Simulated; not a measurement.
# B_i (4-fold void) in BP (F-43m), charge +3, part 2 of 2

Wanted: the geometry of B_i (4-fold void) at charge +3 in BP (F-43m), and the states that it brings. We take a cell of 54 host atoms with 1 B put in.

Plane-wave PAW DFT, r2SCAN; relaxation and single points of a defect supercell at fixed charge in a uniform background.

So far: The starting structure; Geometry, r2SCAN.

## (3) Single point on the relaxed structure

Level of this step: plane-wave PAW DFT, r2SCAN; single point of a charged defect supercell on the structure relaxed with r2SCAN; PAW set soft_1.

This run also reports how far each state near the gap is spread.

Contents of qp3.point/input.yaml:

```yaml
crystal:
  checkpoint: "../qp3.relax.run"
  host: checkpoint
total_charge: 3
basis:
  ecutwfc: 500
  xc_grid: 2
hamiltonian:
  xc: r2scan
  pseudopotentials: { kind: paw, paw: { folder: soft_1 } }
kpoints:
  mp_grid: { grid: [2, 2, 2], shift: [0.5, 0.5, 0.5] }
scf:
  occupations: { method: fixed }
  max_iter: 100
output:
  forces: true
  eigenvalues: true
  charged_corrections:
    epsilon: 9.31
    static_epsilon: 9.42
    defect_position: [0.75, 0.083333, 0.75]
  eigenstates: { localisation: true }
  populations: true
  band_densities: [{ bands: [v1, v1] }, { bands: [c1, c1] }]
  write_density: true
  write_potential: true
  volumetric_format: npy
  elf: true
checkpoint:
  read: "../qp3.relax.run"
  write: "../qp3.point.run"
  compress: false
  write_wavefunctions: false
  write_every: 100000
```

On the command line:

```console
$ dft run input.yaml --threads 4 --pin off --max-ram 7536MiB --backend cpu --events-out ev --progress --plain --runs-dir out
```

Numbers of over 12 decimals in the logs are rounded to 6 here.

Log:

```text
[...]
crystal.checkpoint: the structure is that of <dir>, a `relax` run, at its step 8: its result, under r2scan at a charge of 3 e; 55 atoms read, 0 with a starting moment; crystal.structure_sha256 for this input is
[...]
Crystal: 55 atoms, lattice volume = 630.129 Å³
Basis set: ecut = 500 eV, 16049 PW (Γ), exchange–correlation on 144×144×144 points (8 copies of the dense FFT grid, shifted against one another)
Bands: 163, of which v1, the nominal top of the filled ones, is band 108 counted from 1 (107 counted from 0)
Symmetry: 1 space group operations
[...]
k-points: 4 of 8 (time reversal used)
[...]
SCF iter   1: F=—  HF=-24929.967760 eV  |F-HF|=—  |Δ(HF+E_count)|=         —  Δρ=2.18e-6  dr2=1.97e-8  dr2_τ=2.83e-10  ethr=2.89e-11  ⟨swp⟩=3.0  Hψ=1524  notcnv=0
[...]
SCF iter   2: F=-24929.967760 eV  HF=-24929.967760 eV  |F-HF|=3.76e-9  |Δ(HF+E_count)|=   6.17e-9  Δρ=1.35e-6  dr2=7.63e-9  dr2_τ=6.71e-11  ethr=9.13e-12  ⟨swp⟩=8.0  Hψ=3054  notcnv=0
SCF 1 converged in 2 iterations: F = -24929.967760 eV  dr2 = 7.63e-9
[...]
SCF converged after 2 iterations
Free energy (F): -24929.967760 eV
[...]
Internal energy: -24929.967760 eV  (E = F + TS)
E sigma→0 (E₀):  -24929.967760 eV
Fermi energy:    9.103330 eV
[...]
--- Forces (eV/Å), atoms counted from 1 ---
  atom   1  B     -0.00426343    -0.00112556    -0.00610328
  atom   2  P      0.00560172    -0.00015932     0.00647790
  [... 2 atoms left out ...]
  atom   5  B      0.00296562    -0.00235098     0.00707785
  [... 16 atoms left out ...]
  atom  22  P      0.00985046    -0.00136686     0.00938694
  [... 1 atom left out ...]
  atom  24  P      0.00420415     0.00591913    -0.00238728
  [... 11 atoms left out ...]
  atom  36  P      0.00547214     0.00232650     0.00165520
  atom  37  B     -0.00138038    -0.00714902     0.00826039
  [... 2 atoms left out ...]
  atom  40  P     -0.00402572     0.00543878     0.00371804
  atom  41  B      0.00183157    -0.00092669    -0.00930591
  [... 5 atoms left out ...]
  atom  47  B     -0.00171082    -0.00546930    -0.00402751
  [... 4 atoms left out ...]
  atom  52  P      0.00073718     0.00571447     0.00757745
  [... 2 atoms left out ...]
  atom  55  B     -0.01712768    -0.00420669    -0.01155640
  max |Σ_I F_I| component: 1.06e-3 eV/Å
--- Charged-cell corrections in eV (Makov–Payne, q = +3.000 e, ε = 9.310 of the electrons, 9.420 with the ions) ---
[...]
E_corr1          = +2.344829  (monopole, q²α_M/2εL)
  F Makov-Payne    = n/a  (the rows are of the electrons' constant alone; dft place-levels tells what screens the charge)
[...]
--- Band table (eV) ---
[...]
[... further k-points left out ...]
--- Löwdin populations: 55 sites ---
  site symbol       q [e]
     0      B      3.5993
     1      P      4.2498
  [... 2 atoms left out ...]
     4      B      3.5669
  [... 16 atoms left out ...]
    21      P      4.1738
  [... 1 atom left out ...]
    23      P      4.1719
  [... 11 atoms left out ...]
    35      P      4.1761
    36      B      3.5687
  [... 2 atoms left out ...]
    39      P      4.1725
    40      B      3.5681
  [... 5 atoms left out ...]
    46      B      3.5647
  [... 4 atoms left out ...]
    51      P      4.1769
  [... 2 atoms left out ...]
    54      B      2.8427
  spilling = 0.008484 (of n_electrons = 216.000000)
--- Band densities, each state counted as filled ---
  window                                       electrons  max residual (eV)  cut levels
  bands: [v1, v1]                               2.000000             2.4e-9           0
  bands: [c1, c1]                               2.000000             4.5e-5           0
```

Elapsed: 25 s, on 4 threads of Intel Xeon Platinum 8375C at 2.90GHz (Ice Lake), shared host; peak memory 2.6 GiB.

States next to the filling edge at the first k-point, on the run's own zero (eigenstates.tsv). The participation number counts the atoms that a state is spread over, of 55; bands count from 0.

```
spin  band  energy (eV)  occupation  participation  largest share on  share
both   102        7.861        2.00           45.4                P4   0.03
both   103        8.144        2.00           52.6               B43   0.03
both   104        8.196        2.00           52.6               B33   0.02
both   105        8.318        2.00           51.4               B33   0.03
both   106        9.065        2.00           16.4               B55   0.20
both   107        9.103        2.00           52.5               B15   0.03
both   108        9.171        0.00           53.3               B31   0.03
both   109       10.887        0.00           19.3               B55   0.17
both   110       11.095        0.00           46.7               P24   0.05
both   111       11.108        0.00           47.9               P54   0.05
both   112       11.269        0.00           47.5               B55   0.04
```

Under r2SCAN at the first k-point of a 2×2×2 shifted mesh, the highest filled state is spread over 53 of 55 atoms, and the lowest empty one, 0.07 eV above it, is spread over 53 of 55 atoms.

Löwdin populations of the atoms near the centre, and their excess over far atoms of the same element, which can also hold differences between inequivalent host sites (the log counts sites from 0):

```
atom  distance from the centre (Å)  electrons  excess
 B55                          0.02      2.843  -0.759
 B37                          1.91      3.569  -0.033
  B5                          1.93      3.567  -0.035
 B41                          1.93      3.568  -0.033
 B47                          1.95      3.565  -0.037
 P52                          2.33      4.177  -0.071
 P22                          2.33      4.174  -0.074
 P40                          2.34      4.172  -0.075
```

Smooth density of the highest filled band in the ac plane at fractional y = 0.083, through the centre, with atoms of B within 0.45 Å of it.

Values in units of 1e-2 Å⁻³, 13 rows by 16 columns, each cell a mean:
```
0.6 0.2 0.0 0.1 0.8 1.0 0.3 0.1 0.0 0.4 0.8 0.3 0.1 0.0 0.3 1.0
0.2 0.1 0.1 0.0 0.1 0.3 0.2 0.1 0.0 0.0 0.3 0.3 0.1 0.0 0.0 0.1
0.0 0.0 0.0 0.1 0.1 0.0 0.0 0.0 0.1 0.1 0.1 0.2 0.1 0.1 0.1 0.0
0.0 0.0 0.0 0.3 0.5 0.2 0.0 0.0 0.1 0.4 0.2 0.0 0.1 0.2 0.5 0.3
0.3 0.1 0.0 0.2 1.2 1.0 0.2 0.0 0.1 0.5 0.8 0.2 0.1 0.1 0.5 0.9
0.3 0.2 0.1 0.0 0.3 0.6 0.3 0.1 0.0 0.1 0.3 0.3 0.1 0.0 0.0 0.3
0.0 0.0 0.0 0.1 0.0 0.0 0.1 0.0 0.1 0.1 0.0 0.0 0.0 0.0 0.1 0.0
0.0 0.0 0.0 0.2 0.3 0.1 0.0 0.0 0.2 0.4 0.2 0.0 0.0 0.1 0.3 0.2
0.3 0.0 0.0 0.3 1.1 0.7 0.1 0.0 0.2 1.0 1.0 0.2 0.0 0.0 0.5 1.1
0.6 0.2 0.1 0.1 0.5 0.9 0.3 0.1 0.0 0.4 0.9 0.5 0.2 0.1 0.1 0.7
0.1 0.1 0.1 0.0 0.0 0.1 0.1 0.1 0.0 0.0 0.1 0.1 0.1 0.1 0.0 0.1
0.0 0.0 0.0 0.1 0.1 0.0 0.0 0.0 0.1 0.1 0.1 0.0 0.0 0.1 0.2 0.1
0.1 0.0 0.0 0.3 0.7 0.3 0.0 0.0 0.1 0.5 0.3 0.0 0.0 0.1 0.5 0.7
```
Columns run along a (9.6 Å), rows up along c (9.6 Å). Atoms in or near the plane, at fractional coordinates: B at (0.75, 0.75).

Smooth density of the lowest empty band in the ac plane at fractional y = 0.083, through the centre, with atoms of B within 0.45 Å of it.

Ten steps, logarithmic in the rise over the least value, from '_' (0.00 Å⁻³) to '@' (0.10 Å⁻³), each cell a mean:
```
==::........::--==--::__..::--==++****++==--....::--==
==::..........::----::....::------======----::....::--
::::..____........::......::::..::==++++--..::::::....
________________________..::::..==##%%%%##++::..::::..
________________________..::--::==##@@@@@@%%**::::--::
::______________________..::----::##@@@@@@@@%%++..----
--..______..........______..--==--==%%@@@@@@@@##----==
++--______..::----::..______::==++====%%@@@@@@##====++
**==........::======::....__..--++**====**####**--==**
++==::::::....--====--..........--++++==::------::==++
==--::::::::....::::::..__..::....--======::::::::--==
--::..::::::..____....______..::..__..--------::::::--
........::::..________________......____..::::::......
______........__________________....__________________
________............__________........__________......
::..______..::----::..______..::----::..________..::--
--::..____..::--====::..____..::--====::..______..--==
--::....____..--====--..______..--====::..______..::--
::::......____..::::::......::....::::::..______....::
............____..........::--::::......________......
______........________....::::::::..__________________
________......__________......::....__________________
..______..........______....::------::..________......
::....__....::--::::____..::--==++++++==::..____::----
```
Columns run along a (9.6 Å), rows up along c (9.6 Å). Atoms in or near the plane, at fractional coordinates: B at (0.75, 0.75).

ELF in the ac plane at fractional y = 0.083, through the centre, with atoms of B within 0.45 Å of it. It is the smooth field of the valence electrons, not physical close to the nuclei.

Ten even steps from '0' (0.01) to '9' (0.86), each cell a mean:
```
963113699963112589852113689
875312478874211367764212468
654322345654321236775212235
222122222221111125776321111
000012221000011224544532210
000002442000002345510264332
310013676310013566761177665
631013799731013688776467788
963113689963113689865445679
875212468874212478864222457
554222345654322245653211234
222112222221122212221111111
000012321000012320000012220
000002442000002442000002442
310013675300013676310013676
731003799731013799731013799
963113689963112699963113689
875212478874222478875212478
654322345654322345654322345
222122222222122222222122222
000012221000012210000012221
000002442000002442000002442
310013676300013676310013676
731013799731003698631013799
```
Columns run along a (9.6 Å), rows up along c (9.6 Å). Atoms in or near the plane, at fractional coordinates: B at (0.75, 0.75).

From the caveats of place-levels on the r2SCAN run of this state at a 2×2×2 shifted mesh, each cut to its opening words:

- charge +3: it parts from the run at its places by a charge that spreads by about 2 Å along one vector (1.4 Å or more is wide), by its potential at epsilon 9.31, taken for [...]
- charge +3: a band-filling correction moves a carrier to the host's band edge, which changes its energy by -1.141 eV
- charge +3: its alignment with the host at atomic sites is doubtful: the mean over the far sites moves by -0.0640 eV from their farther parts to their nearer, more than [...]

## (4) Outcome

```json
{
 "charge": "+3",
 "total moment": "none, the run has no spin polarisation",
 "energy gained in the first finished relaxation of this state as set up": "2.02 eV, from the start as set up",
 "largest displacement from the places given at the start": "0.07 Å",
 "neighbours of B55": "B 1.92, B 1.93, B 1.93, B 1.95, P 2.32, P 2.33, P 2.33, P 2.34, P 2.34, P 2.35 Å",
 "highest filled state at the first k-point": "spread over 53 of 55 atoms",
 "lowest empty state at the first k-point": "0.07 eV above it, spread over 53 of 55 atoms"
}
```

**Reading.** At charge +3 the cell relaxes by 2.02 eV from its start (a figure that depends in part on that start) in its first finished relaxation; after the last one (r2SCAN) atoms stand up to 0.07 Å from the places given at the start; at the first k-point the highest filled state is spread over 53 of 55 atoms and the lowest empty one lies 0.07 eV above it. place-levels (r2SCAN) holds charge +3 at 0 μB (lowest) and 2 μB (0.26 eV over the lowest), and puts (+3/+2) at 0.00 eV (with band filling) above the valence top, with a gap of 1.41 eV. The energy fell by 2.022 eV from the randomly displaced start; against the sites as typed, P54 ends farthest off, by 0.07 Å, once the mean shift is taken out. Against a neutral run at the same places, place-levels reads the difference in charge as wide (2.01 Å where it is widest against the cell, wide from 1.36 Å); the carrier so read can be that of either run. Under r2SCAN at a 2×2×2 shifted mesh, the place-levels run that reads this state adds a band-filling term of -1.14 eV, which it does where it finds carriers beyond a band edge of the host. Limits: r2SCAN makes the gap too small and tends to spread out bound carriers.

[Logs are printed without paths, hosts, clocks, repeated set-up lines and the standing remarks that a program may print on its own settings, such as how far it seeks lower states.]

[Hosts, paths, dates, database ids (printed as entryN), source tags and the programs' standing remarks are cut or masked in the printed files.]

[A defect's name tells the site on which it was built; relaxed atoms can leave that site.]

[For some hosts the program warned that the k-mesh of the response run may be too coarse for force constants and the static dielectric constant; such warnings are not shown here.]
